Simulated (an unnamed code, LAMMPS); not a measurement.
# Amorphous carbon (207 atoms): cheaper and dearer calculations compared

One fixed geometry of amorphous carbon (207 atoms) is solved on a ladder of settings. A setting counts as converged where the r.m.s. difference of forces stays under 1 % of the r.m.s. force.

Main program and level: unnamed code; Kohn-Sham DFT, PBE, PAW (set soft_2), plane waves.

## (1) Starting point

The cell holds 207 atoms: 207 C. Cell: a = 12.722 Å, b = 12.722 Å, c = 12.722 Å, α = 90.0°, β = 90.0°, γ = 90.0°. 207 atoms (207 C) placed at random at 2 g/cm³, melted at 6000 K for 10 ps at fixed volume with the Tersoff potential (Tersoff, Phys. Rev. B 39, 5566 (1989)). Quenched from 6000 K to 300 K at 200 K/ps and fixed volume, held 5 ps, then minimised at fixed cell.

What the set-up can't give: The quench rate of 200 K/ps is many orders above laboratory rates, so the cell is likely richer in defects and strain than a real sample. The starting topology of bonds comes from the classical model, and needn't be the one that DFT or experiment would give. Only the Γ point is sampled, in a cell whose shortest periodic width is 13 Å.

## (2) Making the structure

A classical potential supplies the starting structure, since it reaches far longer times than DFT.

This step: classical MD, Tersoff potential (Tersoff, Phys. Rev. B 39, 5566 (1989)) (LAMMPS 22 Jul 2025 - Update 4).

Input file in.lmp:

```
# melt-quench of C207
units metal
atom_style atomic
boundary p p p
region box block 0 12.7222 0 12.7222 0 12.7222
create_box 1 box
mass 1 12.0110   # C
create_atoms 1 random 207 190010 NULL overlap 1.55 maxtry 2000
pair_style tersoff
pair_coeff * * SiCGe.tersoff C
neigh_modify delay 0 every 1 check yes
thermo_style custom step time temp pe press density
thermo_modify norm yes
timestep 0.0005
thermo 100
min_style cg
minimize 1e-4 1e-4 200 2000
reset_timestep 0
velocity all create 6000 190011 mom yes dist gaussian
fix lim all nve/limit 0.05
fix lan all langevin 6000 6000 0.05 190012 zero yes
thermo 500
run 1000 post no
unfix lim
unfix lan
thermo 3333
fix md all nvt temp 6000 6000 0.05
run 20000 post no
unfix md
thermo 5700
fix md all nvt temp 6000 300 0.05
run 57000 post no
unfix md
thermo 5000
fix md all nvt temp 300 300 0.05
run 10000 post no
unfix md
thermo 100
min_style cg
minimize 0 1e-3 2000 20000
write_dump all custom glass.dump id type xs ys zs modify sort id
```

Command:

```
$ lmp -in in.lmp -log none -nocite
```

Numbers of over 12 decimals in the logs are rounded to 6 here.

Log:

```text
LAMMPS (22 Jul 2025 - Update 4)
Created orthogonal box = (0 0 0) to (12.7222 12.7222 12.7222)
Created 207 atoms
   Step          Time           Temp          PotEng         Press         Density
         0   0              0             -2.5742882     -472944.41      2.0049886
        56   0.028          0             -5.1525952     -30332.118      2.0049886
Minimization stats:
  Stopping criterion = energy tolerance
  Energy initial, next-to-last, final =
     -2.57428815339045  -5.15228827702427  -5.15259517945768
  Force two-norm initial, final = 136.86042 20.617657
[... 35 lines left out ...]
   Step          Time           Temp          PotEng         Press         Density
     88000   44             300.75462     -6.87491       -102772.35      2.0049886
     88100   44.05          300.75462     -6.9186821     -110181.57      2.0049886
     88200   44.1           300.75462     -6.918786      -110854.54      2.0049886
     88207   44.1035        300.75462     -6.9187861     -110853.3       2.0049886
Minimization stats:
  Stopping criterion = linesearch alpha is zero
  Energy initial, next-to-last, final =
     -6.87491000626465  -6.91878606616019  -6.91878606616019
  Force two-norm initial, final = 33.930622 0.014341526
  Iterations, force evaluations = 207 1250
```

## (3) Plane-wave single point

The first run fixes the reference, at a cutoff of 420 eV.

Input file input.yaml:

```yaml
crystal:
  lattice:
    - [12.7222, 0.0, 0.0]
    - [0.0, 12.7222, 0.0]
    - [0.0, 0.0, 12.7222]
  atoms:
    - { symbol: C, position: [0.23524, 0.09502, 0.36744] }
    - { symbol: C, position: [0.62445, 0.92175, 0.4928] }
    - { symbol: C, position: [0.65841, 0.73897, 0.03524] }
    - { symbol: C, position: [0.01331, 0.52612, 0.28128] }
    - { symbol: C, position: [0.88979, 0.11004, 0.33482] }
    - { symbol: C, position: [0.73252, 0.22093, 0.39289] }
    - { symbol: C, position: [0.66338, 0.39894, 0.45122] }
    - { symbol: C, position: [0.97625, 0.0961, 0.75709] }
    - { symbol: C, position: [0.76432, 0.83588, 0.66664] }
    - { symbol: C, position: [0.54007, 0.9755, 0.92286] }
    - { symbol: C, position: [0.93424, 0.27107, 0.65772] }
    - { symbol: C, position: [0.58286, 0.73009, 0.45045] }
    - { symbol: C, position: [0.10922, 0.79564, 0.13794] }
    - { symbol: C, position: [0.37083, 0.34251, 0.26528] }
    - { symbol: C, position: [0.34713, 0.23266, 0.4769] }
    - { symbol: C, position: [0.76562, 0.03097, 0.64988] }
    - { symbol: C, position: [0.61212, 0.02104, 0.00972] }
    - { symbol: C, position: [0.69429, 0.40508, 0.09362] }
    - { symbol: C, position: [0.50841, 0.5584, 0.89698] }
    - { symbol: C, position: [0.6714, 0.63481, 0.97561] }
    - { symbol: C, position: [0.03719, 0.36921, 0.06139] }
    - { symbol: C, position: [0.12455, 0.24039, 0.50474] }
    - { symbol: C, position: [0.89914, 0.17334, 0.70739] }
    - { symbol: C, position: [0.76502, 0.04382, 0.19491] }
    - { symbol: C, position: [0.86651, 0.93642, 0.8039] }
    - { symbol: C, position: [0.14798, 0.52637, 0.14614] }
    - { symbol: C, position: [0.39027, 0.31542, 0.82178] }
    - { symbol: C, position: [0.12544, 0.70378, 0.77199] }
    - { symbol: C, position: [0.72818, 0.62816, 0.74244] }
    - { symbol: C, position: [0.49411, 0.93856, 0.16774] }
    - { symbol: C, position: [0.95222, 0.44985, 0.75007] }
    - { symbol: C, position: [0.74897, 0.80266, 0.06058] }
    [... 169 atom lines left out ...]
    - { symbol: C, position: [0.23638, 0.91223, 0.92517] }
    - { symbol: C, position: [0.08532, 0.29774, 0.24109] }
    - { symbol: C, position: [0.45271, 0.40324, 0.78101] }
    - { symbol: C, position: [0.32995, 0.88612, 0.27337] }
    - { symbol: C, position: [0.15464, 0.63166, 0.68465] }
    - { symbol: C, position: [0.24244, 0.57162, 0.10534] }
kpoints:
  mp_grid: { grid: [1, 1, 1] }
hamiltonian:
  xc: pbe
scf:
  occupations: { method: gaussian, width: 0.05 }
output:
  forces: true
  stress: true
  populations: intrinsic
  dos:
    method: { smearing: { sigma: 0.08 } }
    de: 0.1
    projected: { site_lists: { C: [C] } }
  eigenvalues: true
  write_density: true
  write_potential: true
  volumetric_format: npy
  elf: true
```

Command:

```
$ dft run input.yaml --threads 4 --pin off --max-ram 8192MiB --backend cpu --events-out ev --progress --plain --runs-dir out
```

Log:

```text
Engine: dft, aarch64-unknown-linux-gnu
Pseudopotentials: kind: paw
Pseudopotential: C, paw, valence charge 4, recommended cutoff 420 eV (normal), C.paw
[... 5 lines on functional and potentials left out ...]
Crystal: 207 atoms, lattice volume = 2059.144 Å³
Basis set: ecut = 420 eV, 40243 PW (Γ), exchange–correlation on 180×180×180 points (8 copies of the dense FFT grid, shifted against one another)
Bands: 621, of which v1, the nominal top of the filled ones, is band 414 counted from 1 (413 counted from 0)
Symmetry: 1 space group operations
Space group: P1 (ITA 1), of the structure as read, at distance tolerance 1.3e-4 Å
k-points: 1
[... 3 lines on functional and potentials left out ...]
Initial density: superposition of atomic densities (neutral atoms: chi_scale 0, normalization atom), corrected by the library's trained network
Initial wavefunctions: pseudopotential atomic-orbital guess
Functional: x = pbe(κ = 0.804, μ = 0.219515), c = pbe(β = 0.066725)
SCF iter   1: F=—  HF=-51719.482473 eV  |F-HF|=—  |Δ(HF+E_count)|=         —  Δρ=1.69e-2  dr2=1.36e1  ethr=1.77e-3  ⟨swp⟩=5.0  Hψ=2498  notcnv=0  defer=152
preconditioner: auto → LDOS  [metal: Δε(μ)=0.015 eV  Ē_g=13.209 eV  σ=0.050 eV  W_gap=0.17  n_scr=460 (ndim 8)  ℏωp=23.5 eV  f_vac=0.077  D(μ)=96.39/eV (n_scr^D=846)  β→1.0]
SCF iter   2: F=—  HF=-51718.590403 eV  |F-HF|=—  |Δ(HF+E_count)|=   8.92e-1  Δρ=1.05e-2  dr2=4.07e0  ethr=1.64e-3  ⟨swp⟩=2.0  Hψ=726  notcnv=0  defer=191
SCF iter   3: F=—  HF=-51718.372951 eV  |F-HF|=—  |Δ(HF+E_count)|=   2.17e-1  Δρ=4.38e-3  dr2=9.03e-1  ethr=4.92e-4  ⟨swp⟩=3.0  Hψ=528  notcnv=0  defer=191
SCF iter   4: F=—  HF=-51718.333258 eV  |F-HF|=—  |Δ(HF+E_count)|=   3.97e-2  Δρ=2.00e-3  dr2=1.93e-1  ethr=1.09e-4  ⟨swp⟩=2.0  Hψ=574  notcnv=0  defer=191
SCF iter   5: F=—  HF=-51718.321664 eV  |F-HF|=—  |Δ(HF+E_count)|=   1.16e-2  Δρ=1.19e-3  dr2=5.95e-2  ethr=2.33e-5  ⟨swp⟩=2.0  Hψ=687  notcnv=0  defer=191
SCF iter   6: F=—  HF=-51718.318793 eV  |F-HF|=—  |Δ(HF+E_count)|=   2.87e-3  Δρ=6.80e-4  dr2=1.99e-2  ethr=7.18e-6  ⟨swp⟩=2.0  Hψ=757  notcnv=0  defer=191
SCF iter   7: F=—  HF=-51718.317860 eV  |F-HF|=—  |Δ(HF+E_count)|=   9.33e-4  Δρ=3.67e-4  dr2=6.34e-3  ethr=2.40e-6  ⟨swp⟩=2.0  Hψ=758  notcnv=0  defer=191
SCF iter   8: F=—  HF=-51718.317648 eV  |F-HF|=—  |Δ(HF+E_count)|=   2.12e-4  Δρ=2.20e-4  dr2=2.29e-3  ethr=7.65e-7  ⟨swp⟩=2.0  Hψ=758  notcnv=0  defer=191
SCF iter   9: F=—  HF=-51718.317487 eV  |F-HF|=—  |Δ(HF+E_count)|=   1.61e-4  Δρ=1.32e-4  dr2=7.25e-4  ethr=2.76e-7  ⟨swp⟩=2.0  Hψ=513  notcnv=0  defer=191
SCF iter  10: F=—  HF=-51718.317461 eV  |F-HF|=—  |Δ(HF+E_count)|=   2.58e-5  Δρ=7.72e-5  dr2=2.54e-4  ethr=8.76e-8  ⟨swp⟩=1.0  Hψ=715  notcnv=0  defer=191
SCF iter  11: F=—  HF=-51718.317457 eV  |F-HF|=—  |Δ(HF+E_count)|=   4.20e-6  Δρ=3.62e-5  dr2=5.75e-5  ethr=3.06e-8  ⟨swp⟩=2.0  Hψ=561  notcnv=0  defer=191
SCF iter  12: F=—  HF=-51718.317432 eV  |F-HF|=—  |Δ(HF+E_count)|=   2.57e-5  Δρ=2.20e-5  dr2=2.01e-5  ethr=6.95e-9  ⟨swp⟩=2.0  Hψ=742  notcnv=0  defer=191
SCF iter  13: F=—  HF=-51718.317431 eV  |F-HF|=—  |Δ(HF+E_count)|=   9.76e-7  Δρ=1.00e-5  dr2=4.09e-6  ethr=2.43e-9  ⟨swp⟩=2.0  Hψ=760  notcnv=0  defer=191
SCF iter  14: F=—  HF=-51718.317430 eV  |F-HF|=—  |Δ(HF+E_count)|=   1.47e-7  Δρ=7.92e-6  dr2=2.62e-6  ethr=4.93e-10  ⟨swp⟩=2.0  Hψ=520  notcnv=0  defer=191
SCF iter  15: F=—  HF=-51718.317430 eV  |F-HF|=—  |Δ(HF+E_count)|=   1.12e-7  Δρ=4.24e-6  dr2=7.45e-7  ethr=3.17e-10  ⟨swp⟩=2.0  Hψ=481  notcnv=0  defer=191
SCF iter  16: F=—  HF=-51718.317430 eV  |F-HF|=—  |Δ(HF+E_count)|=   4.02e-8  Δρ=2.55e-6  dr2=2.56e-7  ethr=8.99e-11  ⟨swp⟩=2.0  Hψ=505  notcnv=0  defer=191
SCF iter  17: F=-51718.317430 eV  HF=-51718.317430 eV  |F-HF|=6.08e-8  |Δ(HF+E_count)|=   1.24e-8  Δρ=1.39e-6  dr2=7.45e-8  ethr=1.21e-11  ⟨swp⟩=27.0  Hψ=5497  notcnv=0
SCF 1 converged in 17 iterations: F = -51718.317430 eV  dr2 = 7.45e-8
  greatest PAW one-centre occupation: 0.685 electrons in one spin orbital (limit 2), on the C atom at site 75 (counted from 0), in its partial waves of l = 0
SCF converged after 17 iterations
Free energy (F): -51718.317430 eV
Harris-Foulkes:  -51718.317430 eV  (|F-HF|=6.08e-8)
Internal energy: -51718.166271 eV  (E = F + TS)
E sigma→0 (E₀):  -51718.241851 eV
Entropy (-TS):   -0.151159 eV (-0.730 meV/atom)
Fermi energy:    5.524996 eV
--- Per-component energies (eV) ---
  E_band       = -2219.264420
  E_kinetic    = 17962.263103
  E_local      = -34138.417204  (includes V_loc(G=0)·N_el)
  E_nonlocal   = 5507.625119
  E_hartree    = 10854.623016
  E_xc         = -9684.084397
  E_vxc        = -11975.384860  (∫ρ·V_xc dr)
  E_paw        = -20464.398382  (= ΣΔE_a)
  E_vpaw       = -1284.600218  (= ΣTr[D̂ρ^β])
  E_aug_tail   = 0.001417  (compensation charges beyond the density's cutoff)
  E_ewald      = -21755.778943
  E_smearing   = -0.151159  (= −TS)
  E_closure    = -0.000000  (closes the sum)
  Σ components = -51718.317430   (vs F -51718.317430, Δ=0.00e0)
--- Forces (eV/Å), atoms counted from 1 ---
  atom   1  C     -0.13744849     1.40911680    -0.96786968
  atom   2  C      1.51623802    -2.39739082     0.59843161
  atom   3  C     -1.35964955    -3.19075450    -2.21713437
  atom   4  C     -1.82799674     0.15817505    -1.40581778
  atom   5  C      0.00034498    -2.88005664     0.12721463
  atom   6  C     -1.66739669     0.11334752     2.79026981
  atom   7  C     -0.88375756     2.34039826    -2.07869708
  atom   8  C      0.87154842     2.22702331    -1.03878253
  atom   9  C     -1.61255253    -0.50758161    -0.60133783
  atom  10  C     -0.47005654    -1.12305527    -0.43334047
  atom  11  C      0.45446357     0.13449146     0.19404681
  atom  12  C     -0.77563955    -1.01603819    -1.57782817
  atom  13  C      0.70515459     0.18126073    -1.24502640
  atom  14  C      0.23737256    -0.41799983     0.03345950
[...]
atom 206  C      0.36643100     1.52468454     0.74081652
  atom 207  C      0.65681544     0.06412302     0.77757158
  max |Σ_I F_I| component: 7.88e-5 eV/Å
--- Stress (GPa, compression-positive) ---
      -19.360730       2.502243      -1.135545
        2.502243     -24.822179       1.400805
       -1.135544       1.400805     -21.181648
  P = ⅓ Tr σ = -21.7882 GPa (-217.882 kbar)
--- Band table (eV) ---
  k-point 0: bands = ["-13.4956", "-13.1203", "-12.8944", "-12.8344", [... 605 levels ...], "14.3773", "14.4183", "14.4679", "14.4812", "14.5058", "14.5291", "14.5707", "14.6004", "14.6124", "14.6289", "14.6367", "14.6628"]
--- intrinsic populations: 207 sites ---
  site symbol       q [e]
     0      C      4.0269
     1      C      3.9853
     2      C      3.9638
[...]
206      C      3.9704
  spilling = 0.000000 (of n_electrons = 828.000000)
```

Elapsed: 85 s, on 4 threads of Arm Neoverse V2, shared host; peak memory 3.3 GiB; 5.4 min of CPU time.

The run gave:

```yaml
free_energy: -51718.3174 eV
free_energy_per_atom: -249.8469 eV/atom
scf_cycles: 17
pressure: -21.79 GPa
r_m_s_force_component: 1.46 eV/Å
longest_force: 5.547 eV/Å
fermi_energy: 5.525 eV
levels_partly_filled_by_over_2_per_cent: 7
```

The r.m.s. force component of 1.5 eV/Å and the pressure of -22 GPa set the scale for the differences below.

## (4) Functional r2SCAN (500 eV)

The meta-GGA r2SCAN uses the kinetic energy density as well as the density and its gradient. Besides, the cutoff goes from 420 to 500 eV.

This step: Kohn-Sham DFT, r2SCAN, PAW (set soft_2), plane waves (unnamed code).

input.yaml, the sections that differ from step 3:

```yaml
hamiltonian:
  xc: r2scan
output:
  forces: true
  stress: true
  populations: true
  dos:
    method: { smearing: { sigma: 0.08 } }
    de: 0.1
    projected: { site_lists: { C: [C] } }
  eigenvalues: true
# crystal, kpoints, scf: as in step 3
```

Log:

```text
[...]
Crystal: 207 atoms, lattice volume = 2059.144 Å³
Basis set: ecut = 500 eV, 52299 PW (Γ), exchange–correlation on 384×384×384 points (64 copies of the dense FFT grid, shifted against one another)
Bands: 621, of which v1, the nominal top of the filled ones, is band 414 counted from 1 (413 counted from 0)
Symmetry: 1 space group operations
[...]
k-points: 1
[...]
SCF iter   1: F=—  HF=-51851.858082 eV  |F-HF|=—  |Δ(HF+E_count)|=         —  Δρ=1.76e-2  dr2=1.24e1  dr2_τ=2.55e1  ethr=1.77e-3  ⟨swp⟩=5.0  Hψ=2503  notcnv=0  defer=159
[...]
SCF iter  16: F=—  HF=-51853.912203 eV  |F-HF|=—  |Δ(HF+E_count)|=   1.73e-8  Δρ=2.08e-6  dr2=1.63e-7  dr2_τ=3.06e-9  ethr=4.95e-11  ⟨swp⟩=2.0  Hψ=504  notcnv=0  defer=191
SCF iter  17: F=-51853.912203 eV  HF=-51853.912203 eV  |F-HF|=5.90e-8  |Δ(HF+E_count)|=   8.17e-9  Δρ=1.33e-6  dr2=7.31e-8  dr2_τ=1.38e-9  ethr=1.21e-11  ⟨swp⟩=21.0  Hψ=4078  notcnv=0
SCF 1 converged in 17 iterations: F = -51853.912203 eV  dr2 = 7.31e-8
[...]
SCF converged after 17 iterations
Free energy (F): -51853.912203 eV
[...]
Internal energy: -51853.772051 eV  (E = F + TS)
E sigma→0 (E₀):  -51853.842127 eV
Entropy (-TS):   -0.140152 eV (-0.677 meV/atom)
Fermi energy:    5.458003 eV
[...]
Σ components = -51853.912203   (vs F -51853.912203, Δ=0.00e0)
--- Forces (eV/Å), atoms counted from 1 ---
  atom   1  C     -0.14518955     1.48052001    -0.98105358
  atom   2  C      1.53342230    -2.66855239     0.48481115
  atom   3  C     -1.34381207    -3.25967521    -2.37667896
  atom   4  C     -1.91770336     0.16686868    -1.51727238
[...]
atom 207  C      0.71074126     0.11907192     0.78465919
  max |Σ_I F_I| component: 1.47e-4 eV/Å
--- Stress (GPa, compression-positive) ---
      -22.504404       2.550300      -1.180882
        2.550300     -28.139097       1.405863
       -1.180882       1.405862     -24.508236
  P = ⅓ Tr σ = -25.0506 GPa (-250.506 kbar)
--- Band table (eV) ---
[...]
--- Löwdin populations: 207 sites ---
  site symbol       q [e]
     0      C      3.9999
     1      C      3.9546
     2      C      3.9239
[...]
206      C      3.9344
  spilling = 0.008582 (of n_electrons = 828.000000)
```

It took 3.3 min on 4 threads; peak memory 6.2 GiB; 13 min of CPU time.

Forces differ from the reference by 84 meV/Å r.m.s., 5.8 % of their size; the pressure by -3.3 GPa. It took 3.3 min and 17 cycles; the reference's time can't be set against it, since the two runs asked for unlike analyses.

## (5) Dispersion D4

Semilocal functionals miss long-range dispersion, so a term for it is added. Such a term doesn't depend on the density, so the levels stay.

This step: Kohn-Sham DFT, PBE+D4, PAW (set soft_2), plane waves (unnamed code).

Edit input.yaml of step 4 so:

```diff
@@ -10,3 +10,4 @@
 hamiltonian:
-  xc: r2scan
+  xc: pbe
+  dispersion: d4
 scf:
@@ -18,3 +19,3 @@
   dos:
-    method: { smearing: { sigma: 0.08 } }
+    method: { smearing: { sigma: 0.1 } }
     de: 0.1
```

Log:

```text
[...]
Crystal: 207 atoms, lattice volume = 2059.144 Å³
Basis set: ecut = 420 eV, 40243 PW (Γ), exchange–correlation on 180×180×180 points (8 copies of the dense FFT grid, shifted against one another)
Bands: 621, of which v1, the nominal top of the filled ones, is band 414 counted from 1 (413 counted from 0)
Symmetry: 1 space group operations
[...]
k-points: 1
[...]
SCF iter   1: F=—  HF=-51752.411127 eV  |F-HF|=—  |Δ(HF+E_count)|=         —  Δρ=1.69e-2  dr2=1.36e1  ethr=1.77e-3  ⟨swp⟩=5.0  Hψ=2498  notcnv=0  defer=152
[...]
SCF iter  16: F=—  HF=-51751.246085 eV  |F-HF|=—  |Δ(HF+E_count)|=   4.02e-8  Δρ=2.55e-6  dr2=2.56e-7  ethr=8.99e-11  ⟨swp⟩=2.0  Hψ=505  notcnv=0  defer=191
SCF iter  17: F=-51751.246085 eV  HF=-51751.246085 eV  |F-HF|=6.10e-8  |Δ(HF+E_count)|=   1.24e-8  Δρ=1.39e-6  dr2=7.46e-8  ethr=1.21e-11  ⟨swp⟩=22.0  Hψ=3891  notcnv=0
SCF 1 converged in 17 iterations: F = -51751.246085 eV  dr2 = 7.46e-8
[...]
SCF converged after 17 iterations
Free energy (F): -51751.246085 eV
[...]
Internal energy: -51751.094925 eV  (E = F + TS)
E sigma→0 (E₀):  -51751.170505 eV
Entropy (-TS):   -0.151159 eV (-0.730 meV/atom)
Fermi energy:    5.524996 eV
[...]
Σ components = -51751.246085   (vs F -51751.246085, Δ=0.00e0)
--- Forces (eV/Å), atoms counted from 1 ---
  atom   1  C     -0.14283288     1.41017252    -0.95964130
  atom   2  C      1.51628720    -2.40709655     0.59914084
  atom   3  C     -1.35878619    -3.19441907    -2.23161470
  atom   4  C     -1.83485973     0.16194994    -1.40874353
[...]
atom 207  C      0.65116800     0.05935000     0.77567672
  max |Σ_I F_I| component: 7.84e-5 eV/Å
--- Stress (GPa, compression-positive) ---
      -21.834127       2.499761      -1.137453
        2.499761     -27.265639       1.402233
       -1.137453       1.402233     -23.650567
  P = ⅓ Tr σ = -24.2501 GPa (-242.501 kbar)
--- Band table (eV) ---
[...]
--- Löwdin populations: 207 sites ---
  site symbol       q [e]
     0      C      3.9955
     1      C      3.9544
     2      C      3.9301
[...]
206      C      3.9332
  spilling = 0.008463 (of n_electrons = 828.000000)
```

Wall time 82 s (4 threads); peak memory 3.2 GiB.

Forces differ from the reference by 9.0 meV/Å r.m.s., 0.62 % of their size; the pressure by -2.5 GPa.

(Continued in part 2 of 2.)

[Logs are printed without paths, hosts, clocks, repeated set-up lines and the standing remarks that a program may print on its own settings, such as how far it seeks lower states.]

[Hosts, paths, dates, database ids (printed as entryN), source tags and the programs' standing remarks are cut or masked in the printed files.]
